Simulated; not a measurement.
# Bands by layer and vacuum level of the (100) face of CsCl-type YZn (slab Y4Zn3)

Aim: the bands that angle-resolved photoemission would see on the (100) face of CsCl-type YZn (slab Y4Zn3), and the vacuum level.

Method: DFT, PBEsol, plane-wave PAW, default files, scalar-relativistic.

Most raw output is cut from this account.

## 1. The structure

Symmetry: Pm-3m, No. 221, cubic system. The conventional cell has a = 3.560 Å, b = 3.560 Å, c = 3.560 Å, α = 90.00°, β = 90.00°, γ = 90.00°. Y has 8 Zn at 3.08 Å nearest. Nearest to Zn lie 8 Y at 3.08 Å. Farther neighbours are not listed.

## 2. The crystal that the slab is cut from

The crystal itself, as given and without relaxation, is the reference for what the surface changes.

File input.yaml:

```yaml
crystal:
  lattice:
    - [3.56, 0.0, 0.0]
    - [0.0, 3.56, 0.0]
    - [0.0, 0.0, 3.56]
  atoms:
    - { symbol: "Y", position: [0.0, 0.0, 0.0] }
    - { symbol: Zn, position: [0.5, 0.5, 0.5] }
kpoints:
  mp_grid: { grid: [6, 6, 6] }
scf:
  occupations: { method: fermi_dirac, width: 0.05 }
  n_extra_bands: 4
hamiltonian:
  xc: pbesol
  pseudopotentials: { kind: paw }
output:
  forces: true
  stress: true
```

Launch:

```
> dft run input.yaml --threads 4 --pin off --max-ram 8192MiB --backend cpu --events-out ev --progress --plain --runs-dir out
```

The job ended after 0.36 s (4 threads of Arm Neoverse V2, shared host; peak memory 0.38 GiB; 0.94 s of CPU time).

Numbers from this step:

- free energy: -7076.7090 eV
- energy at zero smearing: -7076.7009 eV
- smearing term TS: 0.01625 eV
- Fermi energy: 10.39 eV
- symmetry operations: 48
- pressure: -2.010 GPa

At -2.0 GPa the cell is away from the equilibrium volume of this level: left free, it would shrink.

## 3. Relaxation

System of this step: Y4Zn3. The cell holds 7 atoms: 4 Y and 3 Zn. Its edges and angles: a = 3.560 Å, b = 3.560 Å, c = 23.680 Å, α = 90.0°, β = 90.0°, γ = 90.0°. It derives from YZn. How the cell was made: not stoichiometric; both faces alike. Regions: L1, 1 atom (1 Y); L2, 1 atom (1 Zn); L3, 1 atom (1 Y); mid, 1 atom (1 Zn); rest, 3 atoms (2 Y and 1 Zn). Vacuum lies along c.

The cut or typed positions aren't at rest, and spectra shift with geometry, so the relaxation comes first. 3 atoms are held to stand for the bulk.

File input.yaml:

```yaml
crystal:
  lattice:
    - [3.56, 0.0, 0.0]
    - [0.0, 3.56, 0.0]
    - [0.0, 0.0, 23.68]
  atoms:
    - { symbol: "Y", position: [1.0, 1.0, 0.725506757] }
    - { symbol: Zn, position: [0.5, 0.5, 0.650337838] }
    - { symbol: "Y", position: [1.0, 1.0, 0.575168919] }
    - { symbol: Zn, position: [0.5, 0.5, 0.5] }
    - { symbol: "Y", position: [1.0, 1.0, 0.424831081] }
    - { symbol: Zn, position: [0.5, 0.5, 0.349662162] }
    - { symbol: "Y", position: [1.0, 1.0, 0.274493243] }
kpoints:
  mp_grid: { grid: [8, 8, 1] }
scf:
  occupations: { method: fermi_dirac, width: 0.05 }
  n_extra_bands: 8
hamiltonian:
  xc: pbesol
  pseudopotentials: { kind: paw }
output:
  forces: true
  write_potential: true
  volumetric_format: []
relax:
  f_tol: 0.03
  max_steps: 45
  constraints: [{ sites: [2, 3, 4] }]
```

It took 7.8 s on 4 threads; peak memory 0.85 GiB.

Relaxation path:

| step | energy less that of the first step (eV) | largest force component (eV/Å) |
| --- | --- | --- |
| 1 | 0.0000 | 0.5353 |
| 2 | -0.1071 | 0.0759 |
| 3 | -0.1091 | 0.0070 |

Forces are held to the 16 operations that the run works with; a distortion that breaks them can't arise in this run.

The atoms that moved most (Å):

| atom | dx | dy | dz | length |
| --- | --- | --- | --- | --- |
| Y7 | 0.000 | 0.000 | 0.199 | 0.199 |
| Y1 | 0.000 | 0.000 | -0.199 | 0.199 |
| Zn6 | 0.000 | 0.000 | 0.006 | 0.006 |
| Zn2 | 0.000 | 0.000 | -0.006 | 0.006 |

This step gave:

- free energy: -25023.4937 eV
- energy at zero smearing: -25023.4495 eV
- smearing term TS: 0.08835 eV
- Fermi energy: 4.473 eV
- symmetry operations: 16
- work function, upper face: 3.105 eV
- work function, lower face: 3.105 eV

The relaxation ends 16 meV an atom lower, with a largest force component of 0.0070 eV/Å on the free atoms.

## 4. Bands by layer

The main run: bands along the zone's path, each state's share in the top and middle regions, the DOS and the planar potential.

File input.yaml:

```yaml
crystal:
  lattice:
    - [3.56, 0.0, 0.0]
    - [0.0, 3.56, 0.0]
    - [0.0, 0.0, 23.68]
  atoms:
    - { symbol: "Y", position: [1.0, 1.0, 0.7170980477] }
    - { symbol: Zn, position: [0.5, 0.5, 0.6500925641] }
    - { symbol: "Y", position: [1.0, 1.0, 0.575168919] }
    - { symbol: Zn, position: [0.5, 0.5, 0.5] }
    - { symbol: "Y", position: [1.0, 1.0, 0.424831081] }
    - { symbol: Zn, position: [0.5, 0.5, 0.3499074359] }
    - { symbol: "Y", position: [1.0, 1.0, 0.2829019523] }
kpoints:
  mp_grid: { grid: [10, 10, 1] }
scf:
  occupations: { method: fermi_dirac, width: 0.05 }
  n_extra_bands: 8
hamiltonian:
  xc: pbesol
  pseudopotentials: { kind: paw }
output:
  forces: true
  write_potential: true
  volumetric_format: []
  efg: { contact_densities: true }
  dos:
    projected: true
    de: 0.05
    e_range: [-30, 12]
    method: { smearing: { sigma: 0.15, scheme: gaussian } }
  eigenstates:
    kpoints:
      - [0.5, 0.5, 0.0]
      - [0.475, 0.475, 0.0]
      - [0.45, 0.45, 0.0]
      - [0.425, 0.425, 0.0]
      - [0.4, 0.4, 0.0]
      - [0.375, 0.375, 0.0]
      # [... 40 more points ...]
      - [0.5, 0.42857143, 0.0]
      - [0.5, 0.46428571, 0.0]
    e_range: [-8.0, 4.0]
    unfold:
      supercell_matrix: [[1, 0, 0], [0, 1, 0], [0, 0, 1]]
      layers:
        axis: 3
        edges: [0.105574, 0.387247, 0.443623, 0.556377, 0.612753, 0.894426]
```

Elapsed: 11 s, on 4 threads; peak memory 0.98 GiB.

This step gave:

```yaml
free_energy: -25023.5068 eV
energy_at_zero_smearing: -25023.4672 eV
smearing_term_ts: 0.07910 eV
fermi_energy: 4.490 eV
zero_of_energy: Fermi level
share_of_occupied_states_in_no_projected_shell: 0.0204 of the occupied states in the window
dos_at_the_fermi_level: 9.450 states/eV/cell
work_function_upper_face: 3.100 eV
work_function_lower_face: 3.100 eV
```

A(k,E), total over k along the path and E. Zero: Fermi level.

Ten even steps from '0' (0.2 eV⁻¹) to '9' (16.5 eV⁻¹), each cell a mean:
```
111112321111111111122222231111
111100012100000111122222321111
011111112222222222333222100010
000001234445554332222331110000
000112332111111110001012200000
111133200000000110000000121011
113431100000000001100000112311
333100000000000001100000012333
110000000000000000110000110011
100000000000000000011000100001
000000000000000000000000000000
000000000000000000000000001000
111100000000000000000011111111
000110000000000000012222110000
000001000000000000010000000000
000000100000000000100000000000
000000010000000001000000000000
000000011100000111000000000000
111111111111111111111111111111
777777777788888777777777777777
888999999999999999999999999888
111111111111111111111111111111
```
Columns: k along the path (Å⁻¹) from 0 to 3.01; rows upwards: E (eV) from -7.7 to 1.40.

A(k,E), top over k along the path and E. Zero: Fermi level.

Ten even steps from '0' (0.1 eV⁻¹) to '9' (5.7 eV⁻¹), each cell a mean:
```
111112321111111111111112232111
111100112100000011112222322111
001121112211111223332222100000
000001223445554332222332000000
000001332111111100000001200000
110123200000000110000000121001
113421110000000001100000012211
332100000000000011100000012333
100000000000000000110000110001
100000000000000000001110000001
000000000000000000000000000000
000000000000000000000000000000
001000000000000000000000111100
000110000000000000001221100000
000001000000000000010000000000
000000100000000000100000000000
000000010000000001000000000000
000000001110000110000000000000
111000001111111110000000000111
776666666666666666666666666677
888999999999999999999999999888
111111111111111111111111111111
```
Columns: k along the path (Å⁻¹) from 0 to 3.01; rows upwards: E (eV) from -7.7 to 1.40.

A(k,E), middle over k along the path and E. Zero: Fermi level.

Ten even steps from '0' (0.05 eV⁻¹) to '9' (5.21 eV⁻¹), each cell a mean:
```
000000000001111100011100000000
000000000000000000001111000000
000000001100000100111111000000
000000122111111111100110000000
111111210000000000000000000111
221111100000000000000000000022
001221000000000001100001111210
111100000000000000000000012111
100000000000000000000000000001
000000000000000000000000000000
000000000000000000000000000100
000100000000000000000000011000
000010000000000000000111110000
000000100000000000112111000000
000000011000000011000000000000
000000000011111000000000000000
000000000000000000000000000000
000000011000000001000000000000
111111111211111111111111111111
889999999999999998888888999988
888888888889998888888888888888
111111111111111111111111111111
```
Columns: k along the path (Å⁻¹) from 0 to 3.01; rows upwards: E (eV) from -7.7 to 1.40.

Peaks of A(k,E) at the labelled points: for each region the eleven nearest the zero at most, each over 6 % of that point's highest, and the highest may be left out; weight and spread sum the levels within three half widths or 0.3 eV, so near peaks share levels. Peaks of the spectral function, the first 40 of 67 rows:

| point | weight on | E (eV) | A (1/eV) | weight near the peak | rms spread of levels (eV) |
| --- | --- | --- | --- | --- | --- |
| M | total | -6.98 | 23.79 | 15 | 0.116 |
| M | total | -3.9 | 2.552 | 2 | 0.204 |
| M | total | -3.5 | 2.587 | 2 | 0.204 |
| M | total | -2.54 | 2.656 | 1 | 0 |
| M | total | -1.86 | 6.197 | 5 | 0.164 |
| M | total | -1.54 | 5.988 | 5 | 0.164 |
| M | total | -0.7 | 4.649 | 2 | 0 |
| M | total | 0.24 | 2.556 | 1 | 0 |
| M | total | 0.96 | 4.367 | 2 | 0.037 |
| M | top | -6.98 | 7.845 | 4.926 | 0.115 |
| M | top | -3.9 | 0.53 | 0.528 | 0.194 |
| M | top | -3.5 | 0.851 | 0.528 | 0.194 |
| M | top | -2.54 | 0.892 | 0.346 | 0 |
| M | top | -1.54 | 2.197 | 1.599 | 0.164 |
| M | top | -0.7 | 0.916 | 0.367 | 0 |
| M | top | 0.24 | 0.72 | 0.275 | 0 |
| M | top | 0.98 | 1.53 | 0.695 | 0.036 |
| M | middle | -6.96 | 7.923 | 4.961 | 0.114 |
| M | middle | -3.9 | 0.73 | 0.368 | 0.142 |
| M | middle | -2.54 | 0.621 | 0.235 | 0 |
| M | middle | -1.88 | 1.605 | 0.848 | 0.109 |
| M | middle | -0.7 | 2.194 | 1.002 | 0 |
| M | middle | 0.24 | 0.782 | 0.319 | 0 |
| M | middle | 0.94 | 0.811 | 0.361 | 0.025 |
| Γ | total | -6.92 | 28.45 | 16 | 0.077 |
| Γ | total | -6.26 | 3.746 | 1 | 0 |
| Γ | total | -5.14 | 2.431 | 1 | 0 |
| Γ | total | -3.32 | 2.272 | 1 | 0 |
| Γ | total | -2.02 | 2.308 | 1 | 0 |
| Γ | total | -0.66 | 2.984 | 1 | 0 |
| Γ | total | -0.08 | 9.289 | 7 | 0.159 |
| Γ | total | 1.38 | 5.049 | 4 | 0.189 |
| Γ | top | -6.94 | 9.218 | 5.14 | 0.073 |
| Γ | top | -6.26 | 1.304 | 0.384 | 0 |
| Γ | top | -5.14 | 0.711 | 0.288 | 0 |
| Γ | top | -3.32 | 0.603 | 0.261 | 0 |
| Γ | top | -2.02 | 0.782 | 0.341 | 0 |
| Γ | top | -0.66 | 1.012 | 0.34 | 0 |
| Γ | top | 0 | 3.3 | 2.209 | 0.124 |
| Γ | top | 1.38 | 1.37 | 1.307 | 0.184 |

The DOS has structure finer than the step of the table below, so its rows give means over 1 eV, whole bins alone (the curve runs from -25.3 to 1.12 eV). Peaks (eV: height): total -22.6: 28.6, -7.0: 90.0; Zn 3d -7.0: 88.5; Y 4d -7.0: 0.933, -4.1: 1.74, -1.4: 4.58, 0.1: 7.61; Y 5s -5.7: 0.685, -4.8: 0.725, -2.5: 0.898, -1.4: 1.52; Zn 4s -5.7: 0.661, -4.1: 2.07.

* holds the states left over by the projection beside any projected weight of its own, shared among the starred shells. The DOS by E, zero at the Fermi level; means over each step; 7 of 8 lines; values in states/eV/cell:

| E (eV) | total | Zn 3d | Y 4d | Y 5s | Zn 4s | Y 5p* | Zn 4p* |
| --- | --- | --- | --- | --- | --- | --- | --- |
| -24 | 0.157 | 0 | 6.9e-4 | 3.5e-4 | 7.5e-4 | 0 | 0 |
| -23 | 20.3 | 0.0110 | 0.108 | 0.0558 | 0.0675 | 0 | 0 |
| -22 | 3.56 | 0.00209 | 0.0142 | 0.00689 | 0.00340 | 0 | 0 |
| -21 | 0 | 0 | 0 | 0 | 0 | 0 | 0 |
| -20 | 0 | 0 | 0 | 0 | 0 | 0 | 0 |
| -19 | 0 | 0 | 0 | 0 | 0 | 0 | 0 |
| -18 | 0 | 0 | 0 | 0 | 0 | 0 | 0 |
| -17 | 0 | 0 | 0 | 0 | 0 | 0 | 0 |
| -16 | 0 | 0 | 0 | 0 | 0 | 0 | 0 |
| -15 | 0 | 0 | 0 | 0 | 0 | 0 | 0 |
| -14 | 0 | 0 | 0 | 0 | 0 | 0 | 0 |
| -13 | 0 | 0 | 0 | 0 | 0 | 0 | 0 |
| -12 | 0 | 0 | 0 | 0 | 0 | 0 | 0 |
| -11 | 0 | 0 | 0 | 0 | 0 | 0 | 0 |
| -10 | 0 | 0 | 0 | 0 | 0 | 0 | 0 |
| -9 | 0 | 0 | 0 | 0 | 0 | 0 | 0 |
| -8 | 4.1e-4 | 4.0e-4 | 0 | 2.6e-6 | 0 | 0 | 0 |
| -7 | 30.1 | 29.5 | 0.294 | 0.164 | 0.114 | 0.0297 | 0.00699 |
| -6 | 0.956 | 0.0647 | 0.0378 | 0.443 | 0.389 | 0.0208 | 0.00128 |
| -5 | 1.84 | 0.0367 | 0.291 | 0.552 | 0.906 | 0.0538 | 0.00557 |
| -4 | 2.74 | 0.0628 | 1.12 | 0.202 | 1.28 | 0.0607 | 0.0130 |
| -3 | 0.924 | 0.00583 | 0.425 | 0.335 | 0.124 | 0.0215 | 0.0120 |
| -2 | 3.04 | 0.0258 | 1.63 | 0.998 | 0.145 | 0.148 | 0.0943 |
| -1 | 5.19 | 0.0489 | 3.47 | 0.900 | 0.136 | 0.377 | 0.263 |
| 0 | 7.41 | 0.0673 | 5.87 | 0.364 | 0.122 | 0.574 | 0.406 |

Sums over each group's atoms; a table of it gives point samples, which can step over narrow peaks. DOS of the group against E, zero at the Fermi level; 7 of 15 lines; values in states/eV:

| E (eV) | middle: Zn 3d | layer 2: Zn 3d | other layers: Zn 3d | other layers: Y 4d | layer 1: Y 4d | layer 3: Y 4d | other layers: Y 5s |
| --- | --- | --- | --- | --- | --- | --- | --- |
| -24 | 0 | 0 | 0 | 0 | 0 | 0 | 0 |
| -23 | 6.4e-4 | 0.00467 | 0.00467 | 0.0509 | 0.0397 | 0.0112 | 0.0283 |
| -22 | 0 | 0 | 0 | 1.3e-5 | 3.3e-6 | 9.9e-6 | 5.0e-6 |
| -21 | 0 | 0 | 0 | 0 | 0 | 0 | 0 |
| -20 | 0 | 0 | 0 | 0 | 0 | 0 | 0 |
| -19 | 0 | 0 | 0 | 0 | 0 | 0 | 0 |
| -18 | 0 | 0 | 0 | 0 | 0 | 0 | 0 |
| -17 | 0 | 0 | 0 | 0 | 0 | 0 | 0 |
| -16 | 0 | 0 | 0 | 0 | 0 | 0 | 0 |
| -15 | 0 | 0 | 0 | 0 | 0 | 0 | 0 |
| -14 | 0 | 0 | 0 | 0 | 0 | 0 | 0 |
| -13 | 0 | 0 | 0 | 0 | 0 | 0 | 0 |
| -12 | 0 | 0 | 0 | 0 | 0 | 0 | 0 |
| -11 | 0 | 0 | 0 | 0 | 0 | 0 | 0 |
| -10 | 0 | 0 | 0 | 0 | 0 | 0 | 0 |
| -9 | 0 | 0 | 0 | 0 | 0 | 0 | 0 |
| -8 | 0 | 0 | 0 | 0 | 0 | 0 | 0 |
| -7 | 20.7 | 24.9 | 24.9 | 0.381 | 0.148 | 0.232 | 0.121 |
| -6 | 0.00740 | 0.00641 | 0.00641 | 0.0123 | 0.00673 | 0.00558 | 0.200 |
| -5 | 0.0131 | 0.0101 | 0.0101 | 0.108 | 0.0514 | 0.0565 | 0.277 |
| -4 | 0.0403 | 0.0274 | 0.0274 | 0.811 | 0.242 | 0.569 | 0.0737 |
| -3 | 0.00116 | 0.00118 | 0.00118 | 0.218 | 0.0796 | 0.138 | 0.193 |
| -2 | 0.00993 | 0.00773 | 0.00773 | 0.649 | 0.308 | 0.341 | 0.515 |
| -1 | 0.0153 | 0.0179 | 0.0179 | 1.68 | 0.840 | 0.837 | 0.425 |
| 0 | 0.0276 | 0.0346 | 0.0346 | 3.55 | 1.90 | 1.65 | 0.191 |

Simulated valence spectra by photon energy, shown to 13 eV, since a deeper line would dwarf them at some energies; the 100 % can be that line's tail at the edge; this run's widths, added to any smearing of the DOS itself: Gaussian 0.45 eV, Lorentzian 0.1 eV. The intensity by binding energy, zero at the Fermi level; values in % of the maximum within 13 eV:

| binding energy (eV) | 21.2 eV | 60 eV | 150 eV | 1486.7 eV | 8047.8 eV |
| --- | --- | --- | --- | --- | --- |
| -1.0 | 1.18 | 0.0265 | 0.0298 | 0.0716 | 0.255 |
| -0.5 | 4.83 | 0.0553 | 0.0698 | 0.225 | 0.711 |
| 0.0 | 62.7 | 0.475 | 0.670 | 2.60 | 7.29 |
| 0.5 | 75.9 | 0.588 | 0.816 | 3.25 | 11.1 |
| 1.0 | 77.5 | 0.631 | 0.852 | 3.52 | 16.1 |
| 1.5 | 79.5 | 0.670 | 0.879 | 3.76 | 20.2 |
| 2.0 | 34.1 | 0.369 | 0.441 | 1.90 | 14.1 |
| 2.5 | 15.2 | 0.217 | 0.245 | 0.996 | 8.70 |
| 3.0 | 10.4 | 0.172 | 0.193 | 0.722 | 6.13 |
| 3.5 | 14.7 | 0.254 | 0.288 | 1.09 | 9.21 |
| 4.0 | 28.6 | 0.572 | 0.627 | 2.58 | 25.9 |
| 4.5 | 18.2 | 0.592 | 0.596 | 2.36 | 28.3 |
| 5.0 | 7.10 | 0.544 | 0.523 | 1.60 | 20.2 |
| 5.5 | 3.40 | 0.721 | 0.701 | 1.38 | 14.1 |
| 6.0 | 2.84 | 1.72 | 1.72 | 2.21 | 11.8 |
| 6.5 | 23.9 | 23.4 | 23.7 | 24.2 | 29.2 |
| 7.0 | 96.2 | 96.3 | 96.1 | 96.0 | 95.8 |
| 7.5 | 12.1 | 12.0 | 11.9 | 11.8 | 11.9 |
| 8.0 | 1.29 | 1.19 | 1.19 | 1.20 | 1.36 |
| 8.5 | 0.571 | 0.488 | 0.486 | 0.499 | 0.645 |
| 9.0 | 0.341 | 0.271 | 0.270 | 0.282 | 0.416 |
| 9.5 | 0.233 | 0.173 | 0.172 | 0.185 | 0.312 |
| 10.0 | 0.173 | 0.121 | 0.120 | 0.133 | 0.257 |
| 10.5 | 0.135 | 0.0891 | 0.0885 | 0.101 | 0.226 |
| 11.0 | 0.109 | 0.0687 | 0.0681 | 0.0816 | 0.209 |
| 11.5 | - | 0.0548 | 0.0541 | 0.0683 | 0.201 |
| 12.0 | - | 0.0448 | 0.0441 | 0.0592 | 0.199 |
| 12.5 | - | 0.0376 | 0.0368 | 0.0529 | 0.202 |

Maxima picked by a test of local sharpness, so broad peaks and shoulders can be missing; peaks within 0.45 eV of a curve's cut are left out. Valence peaks, by row:

| photon energy (eV) | binding energy (eV) | height (% of the maximum within 13 eV) | main shell | its share (%) |
| --- | --- | --- | --- | --- |
| 21.2 | 6.95 | 100 | Zn 3d | 89.86 |
| 21.2 | 4.05 | 29.22 | Y 4d | 98.28 |
| 21.2 | 1.3 | 86.42 | Y 4d | 99.15 |
| 21.2 | 0.25 | 87 | Y 4d | 99.19 |
| 60 | 23.1 | 11.05 | Y 4p | 99.54 |
| 60 | 6.95 | 100 | Zn 3d | 99.92 |
| 150 | 23.05 | 5.307 | Y 4p | 98.98 |
| 150 | 6.95 | 100 | Zn 3d | 99.9 |
| 1487 | 22.75 | 87.78 | Y 4p | 99.77 |
| 1487 | 6.95 | 100 | Zn 3d | 99.4 |
| 1487 | 1.35 | 4 | Y 4d | 77.98 |
| 8048 | 22.75 | 836.6 | Y 4p | 99.79 |
| 8048 | 6.95 | 100 | Zn 3d | 94.88 |
| 8048 | 4.25 | 30.12 | Zn 4s | 82.13 |
| 8048 | 1.45 | 20.37 | Y 5s | 59.96 |

The planar mean, electrostatic potential oscillates, so the rows of the table below give means over windows of 1 Å about each position, cut where the curve ends. Its maxima inside the range that stand out by 2 % of the span (Å: eV): 7.7: -4.86, 9.0: -3.08, 11.1: -2.96, 12.6: -2.96, 14.7: -3.08, 16.0: -4.86. Its minima: 6.7: -11.6, 8.3: -6.00, 10.1: -11.5, 11.8: -5.66, 13.6: -11.5, 15.4: -6.00, 17.0: -11.6.

From the Fermi level. Planar mean, electrostatic potential against z; means over each step:

| z (Å) | planar mean, electrostatic potential (eV) |
| --- | --- |
| 0 | 3.10 |
| 1 | 3.10 |
| 2 | 3.10 |
| 3 | 3.07 |
| 4 | 2.86 |
| 5 | 1.60 |
| 6 | -5.28 |
| 7 | -9.47 |
| 8 | -5.50 |
| 9 | -4.37 |
| 10 | -10.2 |
| 11 | -4.56 |
| 12 | -4.84 |
| 13 | -6.54 |
| 14 | -8.57 |
| 15 | -4.57 |
| 16 | -5.82 |
| 17 | -10.3 |
| 18 | -2.04 |
| 19 | 2.25 |
| 20 | 2.97 |
| 21 | 3.08 |
| 22 | 3.10 |
| 23 | 3.10 |

Shapes are the site's partial DOS without matrix elements, which overweights lines from ligand s bands. The intensity by emission energy less the core level's binding energy, zero at the Fermi level; read off at these points; values in % of the unpolarised maximum:

| emission energy less the core level's binding energy (eV) | Y L-beta2 | Zn L-alpha |
| --- | --- | --- |
| -25.0 | 0.479 | 0.0411 |
| -24.5 | 0.661 | 0.0444 |
| -24.0 | 1.02 | 0.0496 |
| -23.5 | 1.68 | 0.0629 |
| -23.0 | 2.26 | 0.0815 |
| -22.5 | 2.09 | 0.0834 |
| -22.0 | 1.39 | 0.0678 |
| -21.5 | 0.888 | 0.0650 |
| -21.0 | 0.650 | 0.0676 |
| -20.5 | 0.540 | 0.0718 |
| -20.0 | 0.487 | 0.0769 |
| -19.5 | 0.464 | 0.0829 |
| -19.0 | 0.457 | 0.0897 |
| -18.5 | 0.461 | 0.0975 |
| -18.0 | 0.473 | 0.106 |
| -17.5 | 0.491 | 0.117 |
| -17.0 | 0.515 | 0.129 |
| -16.5 | 0.544 | 0.142 |
| -16.0 | 0.577 | 0.158 |
| -15.5 | 0.617 | 0.177 |
| -15.0 | 0.662 | 0.200 |
| -14.5 | 0.715 | 0.227 |
| -14.0 | 0.776 | 0.261 |
| -13.5 | 0.847 | 0.302 |
| -13.0 | 0.929 | 0.354 |
| -12.5 | 1.03 | 0.420 |
| -12.0 | 1.14 | 0.507 |
| -11.5 | 1.28 | 0.624 |
| -11.0 | 1.45 | 0.787 |
| -10.5 | 1.67 | 1.02 |
| -10.0 | 1.94 | 1.39 |
| -9.5 | 2.31 | 1.98 |
| -9.0 | 2.84 | 3.06 |
| -8.5 | 3.67 | 5.33 |
| -8.0 | 5.09 | 11.5 |
| -7.5 | 7.61 | 36.5 |
| -7.0 | 10.3 | 97.7 |
| -6.5 | 10.6 | 49.3 |
| -6.0 | 11.4 | 14.4 |
| -5.5 | 14.8 | 6.30 |
| -5.0 | 21.1 | 3.57 |
| -4.5 | 29.7 | 2.38 |
| -4.0 | 35.7 | 1.71 |
| -3.5 | 36.4 | 1.20 |
| -3.0 | 39.0 | 0.892 |
| -2.5 | 49.4 | 0.728 |
| -2.0 | 69.4 | 0.639 |
| -1.5 | 91.5 | 0.597 |
| -1.0 | 99.9 | 0.542 |
| -0.5 | 94.4 | 0.481 |
| 0.0 | 73.6 | 0.400 |
| 0.5 | 44.1 | 0.278 |
| 1.0 | 25.3 | 0.224 |

The spectra weight each projected shell by its atomic cross section (Dirac–Hartree–Slater) and angular factor, for unpolarised light with the analyser at 54.7° from the beam. Broadening, on top of any smearing of the DOS itself: a Gaussian of 0.45 eV and a Lorentzian of 0.1 eV plus 0 times the binding energy (full widths), Fermi edge at 300 K. Each atom is damped by exp[−depth/(λ cos θ)], θ = 30° from the normal, λ from the universal curve. Curves are cut 10 eV under the photon energy, above any shell that the free atom's threshold puts out of reach, or at the lower edge of the window: 11.2 eV at 21.2 eV, 25.3 eV at 60 eV, 25.3 eV at 150 eV, 25.3 eV at 1486.7 eV and 25.3 eV at 8047.8 eV. A star in tables and legends marks shells that hold the states left over by the projection (2.0 % of the filled ones), a stand-in for orbitals that the files don't project on. Dipole terms alone, which is rough above 3 keV; no background, satellites or final-state effects.

How the area divides among the shells (%):

| shell | 21.2 eV | 60 eV | 150 eV | 1486.7 eV | 8047.8 eV |
| --- | --- | --- | --- | --- | --- |
| Y 5s | 0.2 | 0.3 | 0.2 | 0.8 | 3.1 |
| Y 4p | 0.0 | 14.4 | 7.9 | 55.9 | 85.3 |
| Y 4d | 77.7 | 1.4 | 2.5 | 4.5 | 1.2 |
| Zn 4s | 0.1 | 0.4 | 0.3 | 1.5 | 4.5 |
| Zn 3d | 21.6 | 83.4 | 89.1 | 37.2 | 5.7 |

Cross sections used, in Mb an electron:

| shell | 21.2 eV | 60 eV | 150 eV | 1486.7 eV | 8047.8 eV |
| --- | --- | --- | --- | --- | --- |
| Y 5s | 0.034 | 0.025 | 0.0081 | 2.0e-4 | 6.6e-6 |
| Y 4p | - | 0.17 | 0.051 | 0.0021 | 2.9e-5 |
| Y 4d | 4.2 | 0.040 | 0.040 | 4.0e-4 | 1.0e-6 |
| Zn 4s | 0.018 | 0.040 | 0.016 | 4.0e-4 | 1.1e-5 |
| Zn 3d | 0.39 | 0.93 | 0.51 | 0.0011 | 1.5e-6 |

(Continued in part 2 of 2.)

[Logs are printed without paths, hosts, clocks, repeated set-up lines and the standing remarks that a program may print on its own settings, such as how far it seeks lower states.]

[Hosts, paths, dates, database ids (printed as entryN), source tags and the programs' standing remarks are cut or masked in the printed files.]

[Maps of the electrostatic potential energy from the program leave out the sawtooth potential of an applied field or a dipole correction, so their vacuum need not be flat; work functions include it.]
